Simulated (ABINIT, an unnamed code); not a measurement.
# HgO (P3_221): changed settings of a GW run in ABINIT

Aim: change inputs of a GW run on HgO (P3_221) and see what moves.

Main program and level: ABINIT 10.8.3; PBEsol and many-body steps on it, plane waves.

## 1. The starting structure

It takes space group P3_221 (No. 154, trigonal). Conventional cell: a = 3.747 Å, b = 3.747 Å, c = 8.899 Å, α = 90.00°, β = 90.00°, γ = 120.00°. Nearest to Hg lie 2 O at 2.07 Å. O has 2 Hg at 2.07 Å nearest. Farther neighbours and most contacts between anions are not listed.

The cell and positions are those that the Materials Project relaxed with its own functionals (PBE, PBE+U or r2SCAN), kept fixed. Spin-orbit coupling is left out unless a step names it.

## 2. Screening, 3×3×2 mesh, 170 bands, screening to 141.5 eV

This step: ABINIT 10.8.3; RPA screening on PBEsol, plane waves, norm-conserving pseudopotentials.

The RPA dielectric matrix is built and inverted for each q.

The input, run.abi:

```
acell 3*1.0 Angstrom
rprim 
  3.747305833896 0.000000000026 0.000000000000
  -1.873652916970 3.245262047891 0.000000000000
  0.000000000000 0.000000000000 8.899035000000
ntypat 2
znucl 80 8
natom 6
typat 1 1 1 2 2 2
xred 
  0.765327000000 0.765327000000 -0.000000000000
  0.234673000000 0.000000000000 0.666666666667
  0.000000000000 0.234673000000 0.333333333333
  0.444925000000 0.444925000000 0.500000000000
  0.555075000000 0.000000000000 0.166666666667
  0.000000000000 0.555075000000 0.833333333333
pp_dirpath "pseudos"
pseudos "Hg.upf, O.upf"
ecut 36
ngkpt 3 3 2
nshiftk 1
shiftk 0 0 0
kptopt 1
chksymbreak 0
istwfk *1
occopt 1
irdwfk 1
optdriver 3
nband 170
ecuteps 5.2
inclvkb 2
awtr 1
symchi 1
indata_prefix "in"
outdata_prefix "out"
tmpdata_prefix "tmp"
```

Run with:

```console
$ OMP_NUM_THREADS=1 mpirun -n 8 abinit run.abi > log
```

What it wrote:

```text
.Version 10.8.3 of ABINIT. v10.8.2 released Aug 2026.

 Symmetries : space group P3_2 2 1 (#154); Bravais hP (primitive hexag.)
[... echo of the input left out ...]
== DATASET  1 ==================================================================
-   mpi_nproc: 8, omp_nthreads: 1 (-1 if OMP is not activated)

--- !DatasetInfo
iteration_state: {dtset: 1, }
dimensions: {natom: 6, nkpt: 6, mband: 170, nsppol: 1, nspinor: 1, nspden: 1, mpw: 7581, }
cutoff_energies: {ecut:  36.0, pawecutdg:  -1.0, }
electrons: {nelect:   7.80000000E+01, charge:   0.00000000E+00, occopt:   1.00000000E+00, tsmear:   1.00000000E-02, }

 SCREENING: Calculation of the susceptibility and dielectric matrices

 Based on a program developped by R.W. Godby, V. Olevano, G. Onida, and L. Reining.
 Incorporated in ABINIT by V. Olevano, G.-M. Rignanese, and M. Torrent.
.Using double precision arithmetic ; gwpc =  8

[... cell and pseudopotentials left out ...]
--------------------------------------------------------------------------------

 ==== K-mesh for the wavefunctions ====
 Number of points in the irreducible wedge :     6
[... list of points left out ...]
 Together with  6 symmetry operations and time-reversal symmetry
 yields    18 points in the full Brillouin Zone.

 ==== Q-mesh for the screening function ====
 Number of points in the irreducible wedge :     6
[... list of points left out ...]
 Together with  6 symmetry operations and time-reversal symmetry
 yields    18 points in the full Brillouin Zone.

 setmesh: FFT mesh size selected  =    25x   25x   72
          total number of points  =        45000

 vcoul_init : cutoff-mode = AUXILIARY_FUNCTION
 q-points for optical limit:   1
     1)      0.000010    0.000020    0.000030

- screening: taking advantage of time-reversal symmetry
- Maximum band index for partially occupied states nbvw = 39
- Remaining bands to be divided among processors   nbcw = 131
- Number of bands treated by each node ~16

 Number of electrons calculated from density =   78.0000; Expected =   78.0000
 average of density, n =  0.106804
 r_s =    1.3075
 omega_plasma =   31.5245 [eV]

 calculating chi0 at frequencies [eV] :
  1    0.000000E+00    0.000000E+00
  2    0.000000E+00    3.152453E+01

--------------------------------------------------------------------------------
  q-point number  1        q = ( 0.000000, 0.000000, 0.000000) [r.l.u.]
--------------------------------------------------------------------------------
[... chi0 elements left out ...]
 For q-point:  0.000010 0.000020 0.000030
  dielectric constant =   5.2130
  dielectric constant without local fields =   6.2951

  Average fulfillment of the sum rule on Im[epsilon] for q-point    1 :     65.98  [%]
[... wings left out ...]
  q-point number  2        q = ( 0.333333, 0.000000, 0.000000) [r.l.u.]
--------------------------------------------------------------------------------
[... chi0 elements left out ...]
  Average fulfillment of the sum rule on Im[epsilon] for q-point    2 :     67.03  [%]

 [... 4 further q-points ...]
```

Elapsed: 85 s, on 8 MPI ranks of AMD EPYC 7R43, shared host; peak memory 3.1 GiB.

Numbers from this step:

```yaml
eps_infinity_with_local_fields_on_this_mesh_along_the_program_s_q_direction: 5.213
the_same_without_local_fields: 6.295
plasma_frequency: 31.52 eV
plane_waves_in_the_screening_matrix: 425
```

Local fields lower ε∞ by 17 %. On a Γ-centred mesh this coarse the value itself is usually too large, while a short band sum pulls it down.

## 3. Base

The self-energy is evaluated for the states that the input lists, and the levels follow from it, in one-shot runs by the linearised quasiparticle equation.

This step: G0W0 on PBEsol, plane waves, norm-conserving pseudopotentials.

run.abi, as its differences from that of step 2:

```diff
@@ -27,8 +27,17 @@
 irdwfk 1
-optdriver 3
+optdriver 4
 nband 170
+gwcalctyp 0
+ecutsigx 36
+symsigma 1
+nkptgw 2
+kptgw 
+  0.0000000000 0.0000000000 0.5000000000
+  0.0000000000 0.0000000000 0.0000000000
+bdgw 
+  38 41
+  38 42
 ecuteps 5.2
-inclvkb 2
-awtr 1
-symchi 1
+irdscr 1
+ppmodel 1
 indata_prefix "in"
```

What it wrote:

```text
.Version 10.8.3 of ABINIT. v10.8.2 released Aug 2026.

 Symmetries : space group P3_2 2 1 (#154); Bravais hP (primitive hexag.)
[... echo of the input left out ...]
== DATASET  1 ==================================================================
-   mpi_nproc: 8, omp_nthreads: 1 (-1 if OMP is not activated)

--- !DatasetInfo
iteration_state: {dtset: 1, }
dimensions: {natom: 6, nkpt: 6, mband: 170, nsppol: 1, nspinor: 1, nspden: 1, mpw: 7581, }
cutoff_energies: {ecut:  36.0, pawecutdg:  -1.0, }
electrons: {nelect:   7.80000000E+01, charge:   0.00000000E+00, occopt:   1.00000000E+00, tsmear:   1.00000000E-02, }

 SIGMA: Calculation of the GW corrections

 Based on a program developped by R.W. Godby, V. Olevano, G. Onida, and L. Reining.
 Incorporated in ABINIT by V. Olevano, G.-M. Rignanese, and M. Torrent.
.Using double precision arithmetic ; gwpc =  8

[... cell and pseudopotentials left out ...]
--------------------------------------------------------------------------------

 ==== K-mesh for the wavefunctions ====
 Number of points in the irreducible wedge :     6
[... list of points left out ...]
 Together with  6 symmetry operations and time-reversal symmetry
 yields    18 points in the full Brillouin Zone.

 ==== Q-mesh for screening function ====
 Number of points in the irreducible wedge :     6
[... list of points left out ...]
 Together with  6 symmetry operations and time-reversal symmetry
 yields    18 points in the full Brillouin Zone.

 vcoul_init : cutoff-mode = AUXILIARY_FUNCTION
 q-points for optical limit:   1
     1)      0.000010    0.000020    0.000030
 setmesh: FFT mesh size selected  =    36x   36x   96
          total number of points  =       124416

 Number of electrons calculated from density =   78.0000; Expected =   78.0000
 average of density, n =  0.106804
 r_s =    1.3075
 omega_plasma =   31.5245 [eV]

 === KS Band Gaps ===
  >>>> For spin  1
   Minimum direct gap =   1.3208 [eV], located at k-point      :   0.0000  0.0000  0.0000
   Fundamental gap    =   1.3155 [eV], Top of valence bands at :   0.0000  0.0000  0.5000
                                       Bottom of conduction at :   0.0000  0.0000  0.0000
 SIGMA fundamental parameters:
 PLASMON POLE MODEL  1
 number of plane-waves for SigmaX                 7581
 number of plane-waves for SigmaC and W            425
 number of plane-waves for wavefunctions          7581
 number of bands                                   170
 number of independent spin polarizations            1
 number of spinorial components                      1
 number of k-points in IBZ                           6
 number of q-points in IBZ                           6
 number of symmetry operations                       6
 number of k-points in BZ                           18
 number of q-points in BZ                           18
 number of frequencies for dSigma/dE                 9
 frequency step for dSigma/dE [eV]                0.25
 number of omega for Sigma on real axis              0
 max omega for Sigma on real axis  [eV]           0.00
 zcut for avoiding poles [eV]                     0.10

 EPSILON^-1 parameters (SCR file):
 dimension of the eps^-1 matrix on file            425
 dimension of the eps^-1 matrix used               425
 number of plane-waves for wavefunctions          7581
 number of bands                                   170
 number of q-points in IBZ                           6
 number of frequencies                               2
 number of real frequencies                          1
 number of imag frequencies                          1

 matrix elements of self-energy operator (all in [eV])

 Perturbative Calculation

--- !SelfEnergy_ee
iteration_state: {dtset: 1, }
kpoint     : [   0.000,    0.000,    0.500, ]
spin       : 1
KS_gap     :    1.973
QP_gap     :    3.108
Delta_QP_KS:    1.135
data: !SigmaeeData |
     Band     E0 <VxcDFT>   SigX SigC(E0)      Z dSigC/dE  Sig(E)    E-E0       E
       38   4.492 -20.062 -24.867   4.977   0.769  -0.300 -19.930   0.132   4.624
       39   4.492 -20.062 -24.867   4.977   0.769  -0.300 -19.930   0.132   4.624
       40   6.464 -19.221 -16.081  -1.562   0.803  -0.245 -17.954   1.268   7.732
       41   6.464 -19.221 -16.081  -1.562   0.803  -0.245 -17.954   1.268   7.732

--- !SelfEnergy_ee
iteration_state: {dtset: 1, }
kpoint     : [   0.000,    0.000,    0.000, ]
spin       : 1
KS_gap     :    1.321
QP_gap     :    2.365
Delta_QP_KS:    1.044
data: !SigmaeeData |
     Band     E0 <VxcDFT>   SigX SigC(E0)      Z dSigC/dE  Sig(E)    E-E0       E
       38   4.486 -20.395 -25.203   5.008   0.769  -0.300 -20.241   0.154   4.641
       39   4.486 -20.395 -25.203   5.008   0.769  -0.300 -20.241   0.154   4.641
       40   5.807 -20.268 -18.069  -0.698   0.798  -0.253 -19.069   1.199   7.006
       41   7.910 -16.671 -12.563  -2.607   0.812  -0.231 -15.452   1.219   9.129
       42   7.910 -16.671 -12.563  -2.607   0.812  -0.231 -15.452   1.219   9.129

== END DATASET(S) ==============================================================
================================================================================

 -outvars: echo values of variables after computation  --------
           etotal      0.0000000000E+00
            nband         170
             nkpt           6
          spgroup         154
 [... the other variables as echoed above ...]

 Calculation completed.
```

It took 17 s on 8 MPI ranks; peak memory 2.1 GiB; 2.1 min of CPU time.

This step gave:

```yaml
g0w0_gap_on_the_points_computed: 2.365 eV
starting_gap_on_the_mesh: 1.315 eV
k_of_the_valence_top: 0, 0, 0
k_of_the_conduction_bottom: 0, 0, 0
z_at_the_valence_top: 0.769
z_at_the_conduction_bottom: 0.798
least_direct_g0w0_gap_on_the_computed_points: 2.365 eV
```

The gap on the mesh goes from 1.32 eV to 2.37 eV, a correction of +1.05 eV.

## 4. No symmetry in the self-energy

run.abi, as its differences from that of step 3:

```diff
@@ -31,3 +31,3 @@
 ecutsigx 36
-symsigma 1
+symsigma 0
 nkptgw 2
```

What it wrote:

```text
.Version 10.8.3 of ABINIT. v10.8.2 released Aug 2026.

 Symmetries : space group P3_2 2 1 (#154); Bravais hP (primitive hexag.)
[... echo of the input left out ...]
== DATASET  1 ==================================================================
-   mpi_nproc: 8, omp_nthreads: 1 (-1 if OMP is not activated)

--- !DatasetInfo
iteration_state: {dtset: 1, }
dimensions: {natom: 6, nkpt: 6, mband: 170, nsppol: 1, nspinor: 1, nspden: 1, mpw: 7581, }
cutoff_energies: {ecut:  36.0, pawecutdg:  -1.0, }
electrons: {nelect:   7.80000000E+01, charge:   0.00000000E+00, occopt:   1.00000000E+00, tsmear:   1.00000000E-02, }

 SIGMA: Calculation of the GW corrections

 Based on a program developped by R.W. Godby, V. Olevano, G. Onida, and L. Reining.
 Incorporated in ABINIT by V. Olevano, G.-M. Rignanese, and M. Torrent.
.Using double precision arithmetic ; gwpc =  8

[... cell and pseudopotentials left out ...]
--------------------------------------------------------------------------------

 ==== K-mesh for the wavefunctions ====
 Number of points in the irreducible wedge :     6
[... list of points left out ...]
 Together with  6 symmetry operations and time-reversal symmetry
 yields    18 points in the full Brillouin Zone.

 ==== Q-mesh for screening function ====
 Number of points in the irreducible wedge :     6
[... list of points left out ...]
 Together with  6 symmetry operations and time-reversal symmetry
 yields    18 points in the full Brillouin Zone.

 vcoul_init : cutoff-mode = AUXILIARY_FUNCTION
 q-points for optical limit:   1
     1)      0.000010    0.000020    0.000030
 setmesh: FFT mesh size selected  =    36x   36x   96
          total number of points  =       124416

 Number of electrons calculated from density =   78.0000; Expected =   78.0000
[...]
number of omega for Sigma on real axis              0
 max omega for Sigma on real axis  [eV]           0.00
 zcut for avoiding poles [eV]                     0.10

 EPSILON^-1 parameters (SCR file):
 dimension of the eps^-1 matrix on file            425
 dimension of the eps^-1 matrix used               425
 number of plane-waves for wavefunctions          7581
 number of bands                                   170
 number of q-points in IBZ                           6
 number of frequencies                               2
 number of real frequencies                          1
 number of imag frequencies                          1

 matrix elements of self-energy operator (all in [eV])

 Perturbative Calculation

--- !SelfEnergy_ee
iteration_state: {dtset: 1, }
kpoint     : [   0.000,    0.000,    0.500, ]
spin       : 1
KS_gap     :    1.973
QP_gap     :    3.108
Delta_QP_KS:    1.135
data: !SigmaeeData |
     Band     E0 <VxcDFT>   SigX SigC(E0)      Z dSigC/dE  Sig(E)    E-E0       E
       38   4.492 -20.062 -24.867   4.976   0.770  -0.299 -19.930   0.132   4.624
       39   4.492 -20.062 -24.867   4.977   0.769  -0.300 -19.930   0.132   4.624
       40   6.464 -19.221 -16.081  -1.562   0.803  -0.245 -17.954   1.268   7.732
[...]
--- !SelfEnergy_ee
iteration_state: {dtset: 1, }
kpoint     : [   0.000,    0.000,    0.000, ]
spin       : 1
KS_gap     :    1.321
QP_gap     :    2.365
Delta_QP_KS:    1.044
data: !SigmaeeData |
     Band     E0 <VxcDFT>   SigX SigC(E0)      Z dSigC/dE  Sig(E)    E-E0       E
[...]
41   7.910 -16.671 -12.563  -2.607   0.812  -0.231 -15.452   1.219   9.129
       42   7.910 -16.671 -12.563  -2.607   0.812  -0.231 -15.452   1.219   9.129

== END DATASET(S) ==============================================================
================================================================================

 -outvars: echo values of variables after computation  --------
           etotal      0.0000000000E+00
            nband         170
             nkpt           6
          spgroup         154
 [... the other variables as echoed above ...]

 Calculation completed.
```

The job ended after 40 s (8 MPI ranks; peak memory 2.1 GiB; 5.3 min of CPU time).

This step gave:

- G0W0 gap on the points computed: 2.365 eV
- starting gap on the mesh: 1.315 eV
- k of the valence top: 0, 0, 0
- k of the conduction bottom: 0, 0, 0
- Z at the valence top: 0.769
- Z at the conduction bottom: 0.798
- least direct G0W0 gap on the computed points: 2.365 eV

Against G0W0 in ABINIT (3×3×2 mesh, 170 bands, screening to 141.5 eV, Godby-Needs plasmon pole), the gap moves by +0.000 eV.

[end of part 1 of 2]

[Paths, hosts, dates, memory and timing lines, banners, echoed tables and standing remarks are left out of the program output.]

[Logs are printed without paths, hosts, clocks, repeated set-up lines and the standing remarks that a program may print on its own settings, such as how far it seeks lower states.]

[Runs of the session that timed out or met a known fault of the program may be left out.]

[Hosts, paths, dates, database ids (printed as entryN), source tags and the programs' standing remarks are cut or masked in the printed files.]

[G0W0 gaps are taken among the corrected bands and points alone; a level outside them can change the order at an edge.]

[Where the unnamed code stands beside ABINIT at settings called matched, ABINIT's density can come from a denser mesh and the files from another edition; pairs whose starting gaps differed by over 0.03 eV were left out, so agreement reads better than it is.]
